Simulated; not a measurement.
# Angle-resolved view of monolayer TiBrO, part 3 of 5

Wanted: the bands by layer, the work function or ionisation potential, and valence spectra of monolayer TiBrO.

DFT, PBEsol, plane-wave PAW, default files, scalar-relativistic (the session's first sound run).

So far, work function, upper face (eV): step 3 (relaxing the atoms) 4.86.

## Step 4: Layer-resolved bands, DOS and potential (continued)

Sums over each group's atoms; left-over states aren't shared out by site. Site centres, by row:

| group | element | shell | occupied states | centre of occupied part (eV) | centre up to the window's top (eV) |
| --- | --- | --- | --- | --- | --- |
| layer 1 | Br | 4s | 1.879 | -15.14 | -14.89 |
| layer 1 | Br | 4p | 5.278 | -3.723 | -3.393 |
| layer 2 | Ti | 4s | 0.4962 | -12.42 | -11.46 |
| layer 2 | Ti | 3d | 2.667 | -5.139 | -0.9143 |
| layer 3 | O | 2s | 1.68 | -19.63 | -19.27 |
| layer 3 | O | 2p | 4.773 | -6.249 | -5.568 |
| middle | O | 2s | 1.68 | -19.63 | -19.27 |
| middle | O | 2p | 4.773 | -6.249 | -5.568 |
| middle | Ti | 4s | 0.4962 | -12.42 | -11.46 |
| middle | Ti | 3d | 2.667 | -5.139 | -0.9143 |
| other layers | Br | 4s | 1.879 | -15.14 | -14.89 |
| other layers | Br | 4p | 5.278 | -3.723 | -3.393 |

Window up to 2.1 eV. Shell moments, by row:

| element | shell | occupied states an atom | centre of occupied part (eV) | rms width of occupied part (eV) | centre up to the window's top (eV) | rms width up to the window's top (eV) |
| --- | --- | --- | --- | --- | --- | --- |
| Br | 4s | 1.879 | -15.14 | 1.879 | -14.89 | 2.747 |
| Br | 4p | 5.278 | -3.723 | 1.219 | -3.393 | 1.726 |
| Ti | 4s | 0.4962 | -12.42 | 6.547 | -11.46 | 7.224 |
| Ti | 4p* | 0.2334 | -9.1 | 6.619 | -6.16 | 7.355 |
| Ti | 3d | 2.667 | -5.139 | 4.945 | -0.9143 | 4.21 |
| O | 2s | 1.68 | -19.63 | 2.573 | -19.27 | 3.762 |
| O | 2p | 4.773 | -6.249 | 1.494 | -5.568 | 2.614 |

Table of broadened DOS, unweighted empty DOS by E, zero at the Fermi level; read off at these points:

| E (eV) | broadened DOS, unweighted empty DOS (states/eV/cell) |
| --- | --- |
| -0.93 | 6.1e-4 |
| -0.82 | 0.00253 |
| -0.72 | 0.00907 |
| -0.53 | 0.0762 |
| -0.42 | 0.180 |
| -0.33 | 0.373 |
| -0.23 | 0.682 |
| -0.12 | 1.11 |
| -0.03 | 1.64 |
| 0.07 | 2.22 |
| 0.17 | 2.81 |
| 0.28 | 3.38 |
| 0.38 | 3.92 |
| 0.47 | 4.41 |
| 0.57 | 4.82 |
| 0.78 | 5.22 |
| 0.88 | 5.15 |
| 0.97 | 4.94 |
| 1.07 | 4.69 |
| 1.18 | 4.56 |
| 1.38 | 5.08 |
| 1.48 | 5.75 |
| 1.57 | 6.50 |

Recipe: projected DOS times atomic cross section and asymmetry factor (linear light, 30° from the polarisation), occupied states only, Fermi edge at 77 K, a Lorentzian width of 0.1 eV growing by 0.05 eV per eV of binding energy, and a resolution of 0.6 eV. Each atom is damped by exp[−depth/(λ cos θ)], θ = 0° from the normal, λ from the universal curve. Curves are cut 10 eV under the photon energy, above any shell that the free atom's threshold puts out of reach, or at the lower edge of the window: 11.2 eV at 21.2 eV, 22.7 eV at 150 eV, 22.7 eV at 1486.7 eV and 22.7 eV at 5414.7 eV. A star in tables and legends marks shells that hold the states left over by the projection (0.6 % of the filled ones), a stand-in for orbitals that the files don't project on. Matrix elements of the solid and inelastic losses aren't modelled, nor non-dipole terms, which matter above 3 keV.

How the area divides among the shells (%):

| shell | 21.2 eV | 150 eV | 1486.7 eV | 5414.7 eV |
| --- | --- | --- | --- | --- |
| Br 4s | 0.0 | 7.7 | 27.7 | 49.3 |
| Br 4p | 57.7 | 8.6 | 48.7 | 37.2 |
| Ti 4s | 0.1 | 0.5 | 1.3 | 1.7 |
| Ti 3d | 11.0 | 28.9 | 1.9 | 0.2 |
| O 2s | 0.0 | 20.6 | 18.2 | 11.2 |
| O 2p | 31.3 | 33.6 | 2.1 | 0.3 |

Cross sections used, in Mb an electron:

| shell | 21.2 eV | 150 eV | 1486.7 eV | 5414.7 eV |
| --- | --- | --- | --- | --- |
| Br 4s | - | 0.046 | 0.0013 | 9.5e-5 |
| Br 4p | 3.2 | 0.026 | 8.7e-4 | 3.2e-5 |
| Ti 4s | 0.081 | 0.013 | 2.3e-4 | 1.3e-5 |
| Ti 3d | 2.5 | 0.16 | 9.2e-5 | 4.4e-7 |
| O 2s | - | 0.15 | 9.4e-4 | 2.4e-5 |
| O 2p | 2.7 | 0.098 | 6.3e-5 | 4.6e-7 |

Regions along c: top from 11.4 to 16.8 Å, middle from 8.9 to 11.4 Å.

States with weight above 0.08 nearest the zero at X of the zone, within the window kept, -8.0 to 2.3 eV (levels that the program groups as degenerate share a row):

| E (eV) | weight, total | weight, top | weight, middle | spin |
| --- | --- | --- | --- | --- |
| -2.37 | 2.00 | 0.80 | 0.45 | down |
| -2.35 | 2.00 | 0.81 | 0.42 | up |
| -0.72 | 2.00 | 0.35 | 1.39 | down |
| -0.64 | 2.00 | 0.33 | 1.42 | up |
| 0.54 | 2.00 | 0.20 | 1.69 | down |
| 0.62 | 2.00 | 0.20 | 1.69 | up |
| 1.42 | 2.00 | 0.18 | 1.73 | down |
| 1.54 | 2.00 | 0.18 | 1.74 | up |
| 2.01 | 2.00 | 0.29 | 1.52 | down |
| 2.06 | 2.00 | 0.29 | 1.52 | up |

States with weight above 0.08 nearest the zero at Y of the zone, within the window kept, -8.0 to 2.3 eV (levels that the program groups as degenerate share a row):

| E (eV) | weight, total | weight, top | weight, middle | spin |
| --- | --- | --- | --- | --- |
| -3.32 | 2.00 | 0.83 | 0.38 | down |
| -3.32 | 2.00 | 0.83 | 0.38 | up |
| -2.67 | 2.00 | 0.89 | 0.26 | down |
| -2.66 | 2.00 | 0.90 | 0.25 | up |
| 0.13 | 2.00 | 0.27 | 1.57 | down |
| 0.21 | 2.00 | 0.28 | 1.57 | up |
| 1.47 | 2.00 | 0.12 | 1.80 | down |
| 1.60 | 2.00 | 0.13 | 1.79 | up |
| 1.94 | 2.00 | 0.19 | 1.74 | down |
| 2.02 | 2.00 | 0.19 | 1.74 | up |

States with weight above 0.08 nearest the zero at S of the zone, within the window kept, -8.0 to 2.3 eV (levels that the program groups as degenerate share a row):

| E (eV) | weight, total | weight, top | weight, middle | spin |
| --- | --- | --- | --- | --- |
| -3.35 | 2.00 | 0.91 | 0.20 | down |
| -3.34 | 2.00 | 0.91 | 0.20 | up |
| 0.54 | 2.00 | 0.18 | 1.73 | down |
| 0.62 | 2.00 | 0.18 | 1.73 | up |
| 1.57 | 2.00 | 0.22 | 1.67 | down |
| 1.64 | 2.00 | 0.23 | 1.66 | up |
| 1.80 | 2.00 | 0.08 | 1.89 | down |
| 1.93 | 2.00 | 0.08 | 1.89 | up |
| 2.16 | 2.00 | 0.24 | 1.61 | down |
| 2.21 | 2.00 | 0.24 | 1.61 | up |

The largest force component on a free atom is 0.191 eV/Å. The relaxation held a dispersion term that this run leaves out, so the two needn't agree; the term doesn't enter the levels. At the Fermi level the DOS is 4.02 states/eV a cell, and on the broadened curves Ti 3d holds 84 % of the total there.

## Step 5: With spin–orbit coupling

This step: DFT, PBEsol, plane-wave PAW, default files, with spin-orbit coupling.

Spin–orbit coupling splits and shifts levels of heavy atoms, so the bands are solved again with spinors.

Input file input.yaml:

```yaml
crystal:
  lattice:
    - [3.487, 0.0, 0.0]
    - [0.0, 3.787, 0.0]
    - [0.0, 0.0, 20.595024]
  atoms:
    - { symbol: Br, position: [0.5, 0.5, 0.62276621] }
    - { symbol: Ti, position: [0.0, 0.5, 0.5307055401], spin: 0.6, spin_axis: [0, 0, -1] }
    - { symbol: O, position: [0.0, 0.0, 0.527168776] }
    - { symbol: O, position: [0.5, 0.5, 0.4728320036] }
    - { symbol: Ti, position: [0.5, 0.0, 0.4692950158], spin: 0.6, spin_axis: [0, 0, 1] }
    - { symbol: Br, position: [0.0, 0.0, 0.3772324545] }
magnetization:
  noncollinear: true
  spin_orbit: true
kpoints:
  mp_grid: { grid: [8, 8, 1] }
  band_path:
    path:
      - [0.5, 0.0, 0.0]
      - [0.0, 0.0, 0.0]
      - [0.0, 0.5, 0.0]
      - [0.5, 0.5, 0.0]
      - [0.5, 0.0, 0.0]
    npoints: 15
scf:
  occupations: { method: fermi_dirac, width: 0.02 }
  n_extra_bands: 16
hamiltonian:
  xc: pbesol
  pseudopotentials: { kind: paw_fr }
output:
  forces: true
  write_potential: true
  volumetric_format: []
  fatbands: true
```

The run is started by

```console
> dft run input.yaml --threads 4 --pin off --max-ram 8192MiB --backend cpu --events-out ev --progress --plain --runs-dir out
```

Numbers of over 12 decimals in the logs are rounded to 6 here.

What it wrote:

```text
Warning: the atoms were moved onto the symmetric positions of the space group found under crystal.symmetry.tolerance 1.0e-5 (fractional; no operation is sought that the atoms, as they stand in a round, miss by more than twice it, and no atom is moved by as much as it), and the run uses the moved positions. Before a round's move an operation carried an atom to 2.75e-5 Å from where it should land, the largest such dist [...]
[...]
Crystal: 6 atoms, lattice volume = 271.963 Å³
Basis set: ecut = 420 eV, 5311 PW (Γ), exchange–correlation on 48×54×288 points (8 copies of the dense FFT grid, shifted against one another)
Bands: 66, of which v1, the nominal top of the filled ones, is band 50 counted from 1 (49 counted from 0)
Symmetry: 4 space group operations + 4 with time reversal
[...]
k-points: 25 of 64
Projection manifold: j_resolved (fully-relativistic pseudo-atomic orbitals)
[...]
Starting moments: Σ|m| = 1.2 μB on 2 of 6 sites
[...]
SCF iter   1: F=—  HF=-11555.104110 eV  |F-HF|=—  |Δ(HF+E_count)|=         —  Δρ=7.01e-2  dr2=1.61e1  dr2_m=2.57e-1  ethr=3.10e-3  |M|=4.36e-17 ∫|m|=4.27e-1 μB  |m|>n=1.7e-1 m-floor=1.7e-1 τ_xc=3.7e-16 mc-row=1.7e-1  β_m=0.30  ⟨swp⟩=8.1  Hψ=8849  notcnv=0  defer=10
[...]
spin=Noncollinear: Resta preconditioning applied to the charge; magnetization (m_x, m_y, m_z) channels mix plain (no charge-response kernel on spin).
SCF iter   2: F=—  HF=-11551.329200 eV  |F-HF|=—  |Δ(HF+E_count)|=    3.77e0  Δρ=1.95e-2  dr2=1.43e0  dr2_m=1.16e-1  ethr=3.10e-3  |M|=1.97e-16 ∫|m|=4.46e-1 μB  |m|>n=1.9e-1 m-floor=1.9e-1 τ_xc=1.3e-5 mc-row=1.9e-1  β_m=0.30  ⟨swp⟩=3.4  Hψ=3886  notcnv=0  defer=236
[...]
SCF iter   6: F=—  HF=-11551.020656 eV  |F-HF|=—  |Δ(HF+E_count)|=   4.08e-3  Δρ=5.35e-3  dr2=3.80e-3  dr2_m=1.79e-2  ethr=1.97e-5  |M|=4.87e-17 ∫|m|=2.80e-1 μB  |m|>n=1.8e-1 m-floor=1.8e-1 τ_xc=2.4e-5 mc-row=1.8e-1 uncertified=332  β_m=0.30  ⟨swp⟩=3.2  Hψ=3173  notcnv=0  defer=202
[...]
spin-set hold released at iteration 6 (site moments contracting): the magnetisation degrees of freedom join the quasi-Newton model from the next iteration; the mixer history was flushed
SCF iter   7: F=—  HF=-11551.022855 eV  |F-HF|=—  |Δ(HF+E_count)|=   2.20e-3  Δρ=4.45e-3  dr2=6.82e-4  dr2_m=1.24e-2  ethr=7.60e-6  |M|=7.56e-18 ∫|m|=2.46e-1 μB  |m|>n=1.7e-1 m-floor=1.7e-1 τ_xc=2.2e-5 mc-row=1.7e-1 uncertified=376  β_m=0.64  ⟨swp⟩=2.4  Hψ=2631  notcnv=0  defer=202
[...]
SCF iter  18: F=-11551.030370 eV  HF=-11551.030370 eV  |F-HF|=1.82e-10  |Δ(HF+E_count)|=  1.20e-10  Δρ=2.69e-7  dr2=2.70e-10  dr2_m=3.42e-11  ethr=2.16e-12  |M|=5.05e-22 ∫|m|=9.58e-6 μB  |m|>n=0.0e0 m-floor=0.0e0 τ_xc=2.0e-11 mc-row=0.0e0  ⟨swp⟩=8.0  Hψ=8730  notcnv=0
[...]
SCF 1 converged in 18 iterations: F = -11551.030370 eV  dr2 = 2.70e-10
[...]
SCF converged after 18 iterations
Magnetization: |M| = 0.0000 μB,  M = (+0.0000, +0.0000, -0.0000) μB
Absolute magnetization: 0.0000 μB (∫|m|, with the PAW one-centre terms)
  site 0: m = (+0.0000, -0.0000, +0.0000) μB, |m| = 0.0000 μB  (R = 1.06 Å)
  site 1: m = (-0.0000, +0.0000, +0.0000) μB, |m| = 0.0000 μB  (R = 0.78 Å)
  site 2: m = (-0.0000, -0.0000, -0.0000) μB, |m| = 0.0000 μB  (R = 0.78 Å)
  site 3: m = (+0.0000, +0.0000, +0.0000) μB, |m| = 0.0000 μB  (R = 0.78 Å)
  site 4: m = (+0.0000, -0.0000, -0.0000) μB, |m| = 0.0000 μB  (R = 0.78 Å)
  site 5: m = (-0.0000, +0.0000, -0.0000) μB, |m| = 0.0000 μB  (R = 1.06 Å)
Free energy (F): -11551.030370 eV
[...]
Internal energy: -11551.023981 eV  (E = F + TS)
E sigma→0 (E₀):  -11551.027176 eV
Entropy (-TS):   -0.006389 eV (-1.065 meV/atom)
Fermi energy:    0.244251 eV
[...]
--- Forces (eV/Å), atoms counted from 1 ---
  atom   1  Br     0.00000000     0.00000000     0.06706147
  atom   2  Ti     0.00000000    -0.00000000     0.15188887
  atom   3  O      0.00000000     0.00000000     0.15578813
  atom   4  O      0.00000000    -0.00000000    -0.15578813
  atom   5  Ti     0.00000000     0.00000000    -0.15188887
  atom   6  Br     0.00000000     0.00000000    -0.06706147
  max |Σ_I F_I| component: 1.39e-17 eV/Å
--- Band table (eV; the first three rows and the last of 25) ---
  k-point 0: bands = [... 46 lower, -2.1534, -2.1534, -0.9612, -0.9612, -0.1188, -0.1188, 0.7314, 0.7314, ... 12 higher]
  k-point 1: bands = [... 46 lower, -2.2248, -2.2248, -0.5719, -0.5719, -0.1311, -0.1311, 0.8485, 0.8485, ... 12 higher]
  k-point 2: bands = [... 46 lower, -2.3070, -2.3070, -0.0798, -0.0798, 0.2762, 0.2762, 0.9805, 0.9805, ... 12 higher]
  k-point 24: bands = [... 46 lower, -3.0811, -3.0811, 0.8169, 0.8169, 0.8169, 0.8169, 1.8442, 1.8442, ... 12 higher]
```

Run time: 2.9 min. Hardware: 4 threads of Arm Neoverse V2, shared host; peak memory 2 GiB; 12 min of CPU time.

Numbers from this step:

| Property | Result |
| --- | --- |
| free energy | -11551.0304 eV |
| energy at zero smearing | -11551.0272 eV |
| smearing term TS | 0.006389 eV |
| Fermi energy | 0.2443 eV |
| work function, upper face | 4.840 eV |
| work function, lower face | 4.840 eV |

Electronic bands along the path, in eV, zero at the Fermi level; # counts the bands kept:

| point | #11 | #12 | #13 | #14 | #15 | #16 | #17 | #18 |
| --- | --- | --- | --- | --- | --- | --- | --- | --- |
| X | -0.69 | -0.69 | -0.69 | -0.69 | 0.57 | 0.57 | 0.57 | 0.57 |
| 0.53 of the way | -0.76 | -0.76 | -0.15 | -0.15 | 0.20 | 0.20 | 0.93 | 0.93 |
| Γ | -1.21 | -1.21 | -0.36 | -0.36 | 0.49 | 0.49 | 0.77 | 0.77 |
| 0.47 of the way | -0.34 | -0.34 | -0.09 | -0.09 | 0.76 | 0.76 | 0.99 | 0.99 |
| Y | 0.17 | 0.17 | 0.17 | 0.17 | 1.53 | 1.53 | 1.53 | 1.53 |
| 0.53 of the way | 0.49 | 0.49 | 0.50 | 0.50 | 1.46 | 1.46 | 1.47 | 1.47 |
| S | 0.57 | 0.57 | 0.57 | 0.57 | 1.60 | 1.60 | 1.60 | 1.60 |
| 0.47 of the way | 0.18 | 0.18 | 0.19 | 0.19 | 0.68 | 0.68 | 0.68 | 0.68 |
| X | -0.69 | -0.69 | -0.69 | -0.69 | 0.57 | 0.57 | 0.57 | 0.57 |

Side by side:

| quantity | this run | base run | difference |
| --- | --- | --- | --- |
| work function, upper face (eV) | 4.8405 | 4.8528 | -0.0123 |
| work function, lower face (eV) | 4.8405 | 4.8528 | -0.0123 |

The starting moments have collapsed: the run ends non-magnetic.

(Part 3 of 5 ends here.)

[Logs are printed without paths, hosts, clocks, repeated set-up lines and the standing remarks that a program may print on its own settings, such as how far it seeks lower states.]

[Hosts, paths, dates, database ids (printed as entryN), source tags and the programs' standing remarks are cut or masked in the printed files.]

[Maps of the electrostatic potential energy from the program leave out the sawtooth potential of an applied field or a dipole correction, so their vacuum need not be flat; work functions include it.]
